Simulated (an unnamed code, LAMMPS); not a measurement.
## Amorphous Si (127 atoms) in motion

Wanted: a short trajectory of amorphous Si (127 atoms) with its pair distributions.

Main program and level: unnamed code; Kohn-Sham DFT, PBE, PAW (set soft_2), plane waves.

**Experiments to compare with.** Si-Si coordination number quoted from the high-resolution X-ray diffraction study of Laaziri et al (as quoted in “Relationship between diffraction peak, network topology, and amorphous-forming ability in silicon and silica”, 2021, PMC8590056): number of Si about Si 3.9.

## (1) The structure

The cell holds 127 atoms: 127 Si. Cell: a = 13.787 Å, b = 13.787 Å, c = 13.787 Å, α = 90.0°, β = 90.0°, γ = 90.0°. 127 atoms (127 Si) placed at random at 2.26 g/cm³, melted at 2500 K for 20 ps at fixed volume with the modified Tersoff potential (Kumagai, Izumi, Hara and Sakai, Comput. Mater. Sci. 39, 457 (2007)). Quenched from 2500 K to 300 K at 10 K/ps and fixed volume, held 5 ps.

Before any run, some limits are plain. The quench rate of 10 K/ps is orders of magnitude faster than experiment, which tends to freeze in extra defects. The network of bonds at the start is that of the classical potential that made the cell. Sampling is at Γ alone, for a cell whose shortest periodic width is 14 Å.

## (2) Making the structure

A classical potential makes the cell.

This step: classical MD, modified Tersoff potential (Kumagai, Izumi, Hara and Sakai, Comput. Mater. Sci. 39, 457 (2007)) (LAMMPS 22 Jul 2025 - Update 4).

The input, in.lmp:

```
# melt-quench of Si127
units metal
atom_style atomic
boundary p p p
region box block 0 13.7871 0 13.7871 0 13.7871
create_box 1 box
mass 1 28.0850   # Si
create_atoms 1 random 127 607586 NULL overlap 1.97 maxtry 2000
pair_style tersoff/mod
pair_coeff * * Si.tersoff.mod Si
neigh_modify delay 0 every 1 check yes
thermo_style custom step time temp pe press density
thermo_modify norm yes
timestep 0.001
thermo 100
min_style cg
minimize 1e-4 1e-4 200 2000
reset_timestep 0
velocity all create 2500 607587 mom yes dist gaussian
fix lim all nve/limit 0.05
fix lan all langevin 2500 2500 0.1 607588 zero yes
thermo 500
run 1000 post no
unfix lim
unfix lan
thermo 3333
fix md all nvt temp 2500 2500 0.1
run 20000 post no
unfix md
thermo 22000
fix md all nvt temp 2500 300 0.1
run 220000 post no
unfix md
thermo 2500
fix md all nvt temp 300 300 0.1
run 5000 post no
unfix md
write_dump all custom glass.dump id type xs ys zs modify sort id
```

On the command line:

```console
lmp -in in.lmp -log none -nocite
```

Numbers of over 12 decimals in the logs are rounded to 6 here.

The program printed:

```text
LAMMPS (22 Jul 2025 - Update 4)
Created orthogonal box = (0 0 0) to (13.7871 13.7871 13.7871)
Created 127 atoms
   Step          Time           Temp          PotEng         Press         Density
         0   0              0             -2.9520191      63733.004      2.26
        82   0.082          0             -4.1722698     -26982.194      2.26
Minimization stats:
  Stopping criterion = energy tolerance
  Energy initial, next-to-last, final =
     -2.95201914346912  -4.17191155528507  -4.17226978431897
  Force two-norm initial, final = 70.377646 0.90482589
[... 13 lines left out ...]
     19998   19.998         2465.5175     -3.7989716     -5904.1543      2.26
[... 1 line left out ...]
   Step          Time           Temp          PotEng         Press         Density
[... 12 lines left out ...]
   Step          Time           Temp          PotEng         Press         Density
    241000   241            360.30767     -4.3631886     -14747.934      2.26
    242500   242.5          283.53564     -4.3596933     -13863.252      2.26
    245000   245            294.4479      -4.360292      -14850.675      2.26
    246000   246            285.43397     -4.3585023     -14650.696      2.26
```

## (3) Single point at the start

The forces at the start show how far the geometry lies from a minimum of this functional.

The input, input.yaml:

```yaml
crystal:
  lattice:
    - [13.7871, 0.0, 0.0]
    - [0.0, 13.7871, 0.0]
    - [0.0, 0.0, 13.7871]
  atoms:
    - { symbol: Si, position: [0.315, 0.03086, 0.42704] }
    - { symbol: Si, position: [0.13345, 0.41207, 0.73895] }
    - { symbol: Si, position: [0.61827, 0.65031, 0.69708] }
    - { symbol: Si, position: [0.39799, 0.34713, 0.12447] }
    - { symbol: Si, position: [0.5145, 0.57362, 0.58582] }
    - { symbol: Si, position: [0.9832, 0.64075, 0.71319] }
    - { symbol: Si, position: [0.51322, 0.86828, 0.33341] }
    - { symbol: Si, position: [0.9149, 0.85319, 0.24427] }
    - { symbol: Si, position: [0.39329, 0.9997, 0.93026] }
    - { symbol: Si, position: [0.63027, 0.75676, 0.25354] }
    - { symbol: Si, position: [0.40258, 0.9784, 0.693] }
    - { symbol: Si, position: [0.74968, 0.75272, 0.61357] }
    - { symbol: Si, position: [0.82538, 0.3031, 0.1717] }
    - { symbol: Si, position: [0.98929, 0.4596, 0.98314] }
    - { symbol: Si, position: [0.59068, 0.95415, 0.4638] }
    - { symbol: Si, position: [0.49175, 0.19342, 0.57839] }
    - { symbol: Si, position: [0.07962, 0.30181, 0.62289] }
    - { symbol: Si, position: [0.94658, 0.66902, 0.2145] }
    - { symbol: Si, position: [0.86778, 0.85502, 0.41245] }
    - { symbol: Si, position: [0.1203, 0.06473, 0.79577] }
    - { symbol: Si, position: [0.4307, 0.44542, 0.85343] }
    - { symbol: Si, position: [0.74456, 0.27597, 0.92953] }
    - { symbol: Si, position: [0.27181, 0.45869, 0.09257] }
    - { symbol: Si, position: [0.35381, 0.88393, 0.13778] }
    - { symbol: Si, position: [0.27334, 0.48053, 0.92319] }
    - { symbol: Si, position: [0.8647, 0.13396, 0.23302] }
    - { symbol: Si, position: [0.88098, 0.21892, 0.72905] }
    - { symbol: Si, position: [0.60762, 0.53332, 0.44745] }
    - { symbol: Si, position: [0.85243, 0.09737, 0.49136] }
    - { symbol: Si, position: [0.01733, 0.05966, 0.53746] }
    - { symbol: Si, position: [0.13566, 0.80288, 0.49729] }
    - { symbol: Si, position: [0.21612, 0.89126, 0.23486] }
    [... 89 atom lines left out ...]
    - { symbol: Si, position: [0.35316, 0.6085, 0.34707] }
    - { symbol: Si, position: [0.87388, 0.38175, 0.69516] }
    - { symbol: Si, position: [0.84879, 0.58751, 0.82397] }
    - { symbol: Si, position: [0.04089, 0.12419, 0.9396] }
    - { symbol: Si, position: [0.48856, 0.50239, 0.32829] }
    - { symbol: Si, position: [0.24106, 0.52323, 0.64683] }
kpoints:
  mp_grid: { grid: [1, 1, 1] }
hamiltonian:
  xc: pbe
scf:
  occupations: { method: fermi_dirac, width: 0.025 }
output:
  forces: true
  stress: true
```

On the command line:

```console
dft run input.yaml --threads 4 --pin off --max-ram 8192MiB --backend cpu --events-out ev --progress --plain --runs-dir out
```

The program printed:

```text
Engine: dft, aarch64-unknown-linux-gnu
Pseudopotentials: kind: paw
Pseudopotential: Si, paw, valence charge 4, recommended cutoff 420 eV (normal), Si.paw
[... 5 lines on functional and potentials left out ...]
Crystal: 127 atoms, lattice volume = 2620.709 Å³
Basis set: ecut = 420 eV, 51219 PW (Γ), exchange–correlation on 192×192×192 points (8 copies of the dense FFT grid, shifted against one another)
Bands: 381, of which v1, the nominal top of the filled ones, is band 254 counted from 1 (253 counted from 0)
Symmetry: 1 space group operations
Space group: P1 (ITA 1), of the structure as read, at distance tolerance 1.4e-4 Å
k-points: 1
[... 3 lines on functional and potentials left out ...]
Initial density: superposition of atomic densities (neutral atoms: chi_scale 0, normalization atom), corrected by the library's trained network
Initial wavefunctions: pseudopotential atomic-orbital guess
Functional: x = pbe(κ = 0.804, μ = 0.219515), c = pbe(β = 0.066725)
SCF iter   1: F=—  HF=-80716.277261 eV  |F-HF|=—  |Δ(HF+E_count)|=         —  Δρ=3.30e-3  dr2=1.02e0  ethr=1.77e-3  ⟨swp⟩=6.0  Hψ=1768  notcnv=0  defer=60
preconditioner: auto → Resta (q_TF=auto, 2.076 Å⁻¹)  ε∞=5.7  [insulator: Δε(μ)=0.134 eV  Ē_g=7.519 eV  σ=0.025 eV  W_gap=0.87  n_scr=388 (ndim 8)  ℏωp=16.3 eV  f_vac=0.000  D(μ)=10.26/eV (n_scr^D=26)  ε∞_Penn≈5.7]
SCF iter   2: F=—  HF=-80716.167264 eV  |F-HF|=—  |Δ(HF+E_count)|=   1.10e-1  Δρ=1.74e-3  dr2=1.88e-1  ethr=2.00e-4  ⟨swp⟩=1.0  Hψ=439  notcnv=0  defer=102
SCF iter   3: F=—  HF=-80716.146055 eV  |F-HF|=—  |Δ(HF+E_count)|=   2.12e-2  Δρ=3.92e-4  dr2=7.69e-3  ethr=3.70e-5  ⟨swp⟩=4.0  Hψ=542  notcnv=0  defer=19
automatic band count: iteration 3 solves 294 bands in place of 381: the levels show a gap, and the empty bands left out lie too high to hold charge; the band table lists the bands solved (type scf.n_extra_bands for more)
SCF iter   4: F=—  HF=-80716.147435 eV  |F-HF|=—  |Δ(HF+E_count)|=   1.38e-3  Δρ=1.57e-4  dr2=2.40e-3  ethr=1.51e-6  ⟨swp⟩=3.0  Hψ=621  notcnv=0  defer=19
SCF iter   5: F=—  HF=-80716.147694 eV  |F-HF|=—  |Δ(HF+E_count)|=   2.59e-4  Δρ=6.06e-5  dr2=3.64e-4  ethr=4.73e-7  ⟨swp⟩=3.0  Hψ=435  notcnv=0  defer=19
SCF iter   6: F=—  HF=-80716.147767 eV  |F-HF|=—  |Δ(HF+E_count)|=   7.33e-5  Δρ=2.25e-5  dr2=6.43e-5  ethr=7.17e-8  ⟨swp⟩=3.0  Hψ=441  notcnv=0  defer=19
SCF iter   7: F=—  HF=-80716.148420 eV  |F-HF|=—  |Δ(HF+E_count)|=   6.53e-4  Δρ=8.06e-6  dr2=5.63e-6  ethr=1.27e-8  ⟨swp⟩=3.0  Hψ=629  notcnv=0  defer=19
SCF iter   8: F=—  HF=-80716.148423 eV  |F-HF|=—  |Δ(HF+E_count)|=   3.11e-6  Δρ=2.25e-6  dr2=4.19e-7  ethr=1.11e-9  ⟨swp⟩=2.0  Hψ=427  notcnv=0  defer=19
SCF iter   9: F=-80716.148424 eV  HF=-80716.148424 eV  |F-HF|=1.39e-8  |Δ(HF+E_count)|=   4.41e-7  Δρ=7.56e-7  dr2=4.52e-8  ethr=1.97e-11  ⟨swp⟩=5.0  Hψ=1078  notcnv=0
SCF 1 converged in 9 iterations: F = -80716.148424 eV  dr2 = 4.52e-8
  greatest PAW one-centre occupation: 0.663 electrons in one spin orbital (limit 2), on the Si atom at site 36 (counted from 0), in its partial waves of l = 0
SCF converged after 9 iterations
Free energy (F): -80716.148424 eV
Harris-Foulkes:  -80716.148424 eV  (|F-HF|=1.39e-8)
Internal energy: -80716.100119 eV  (E = F + TS)
E sigma→0 (E₀):  -80716.124271 eV
Entropy (-TS):   -0.048305 eV (-0.380 meV/atom)
Fermi energy:    6.181053 eV
--- Per-component energies (eV) ---
  E_band       = 483.525819
  E_kinetic    = 5056.762995
  E_local      = -4002.781954  (includes V_loc(G=0)·N_el)
  E_nonlocal   = 3276.527443
  E_hartree    = 1174.417318
  E_xc         = -6979.363208
  E_vxc        = -5896.790786  (∫ρ·V_xc dr)
  E_paw        = -65106.300040  (= ΣΔE_a)
  E_vpaw       = -299.025181  (= ΣTr[D̂ρ^β])
  E_aug_tail   = 0.000801  (compensation charges beyond the density's cutoff)
  E_ewald      = -14135.363474
  E_smearing   = -0.048305  (= −TS)
  E_closure    = -0.000000  (closes the sum)
  Σ components = -80716.148424   (vs F -80716.148424, Δ=0.00e0)
--- Forces (eV/Å), atoms counted from 1 ---
  atom   1  Si     0.35634340     0.59903282    -0.00059589
  atom   2  Si     0.04254339    -0.43504534    -0.21950086
  atom   3  Si     1.39126946    -0.04912628    -0.14530657
  atom   4  Si     0.29861850    -0.05006225    -0.66132708
  atom   5  Si    -0.78610865     0.48236171     0.60571232
  atom   6  Si    -0.28075744     0.68301686     1.27143792
  atom   7  Si     0.65518892    -0.58758447    -0.29223369
  atom   8  Si    -0.67661023    -1.01346830     0.21154738
  atom   9  Si    -0.59480768     0.90664261     0.17377876
  atom  10  Si    -0.28638911     0.94442411    -0.39095936
  atom  11  Si     0.32272296    -1.01199800    -0.27046092
  atom  12  Si    -1.17377913    -0.57266033     0.00507507
  atom  13  Si    -0.51304581    -0.71730227     0.02740820
  atom  14  Si     0.16742988    -0.40462231    -0.26312787
[...]
atom 126  Si    -0.12850629    -0.75203205     0.25616875
  atom 127  Si     0.00502780    -0.18420387     0.46947933
  max |Σ_I F_I| component: 2.03e-5 eV/Å
--- Stress (GPa, compression-positive) ---
       -1.541138       0.826280       1.712665
        0.826280      -0.248890      -0.814543
        1.712665      -0.814543      -0.009989
  P = ⅓ Tr σ = -0.6000 GPa (-6.000 kbar)
```

The job ended after 21 s (4 threads of Arm Neoverse V2, shared host; peak memory 2.8 GiB).

In the SCF lines HF is the Harris–Foulkes energy and dr2 the Hartree energy of the density residual, in eV; the loop may stop once dr2 is under the threshold and the program's other checks hold. Hψ counts applications of the Hamiltonian.

Read from the output:

| Quantity | Value |
| --- | --- |
| free energy | -80716.1484 eV |
| free energy per atom | -635.5602 eV/atom |
| SCF cycles | 9 |
| pressure | -0.6 GPa |
| r.m.s. force component | 0.5062 eV/Å |
| longest force | 1.926 eV/Å |
| Fermi energy | 6.181 eV |

The r.m.s. force component of 0.51 eV/Å and the pressure of -0.60 GPa set the starting point.

Neighbours are counted within 2.88 Å (Si-Si).

Length of the force by element and coordination:

```tsv
element	coordination	atoms	mean length of the force (eV/Å)	spread	least	most
Si	all	127	0.806	0.344	0.0964	1.93
Si	4	121	0.801	0.339	0.0964	1.93
Si	5	6	0.913	0.431	0.167	1.47
```

[end of part 1 of 3]

[Logs are printed without paths, hosts, clocks, repeated set-up lines and the standing remarks that a program may print on its own settings, such as how far it seeks lower states.]

[Hosts, paths, dates, database ids (printed as entryN), source tags and the programs' standing remarks are cut or masked in the printed files.]
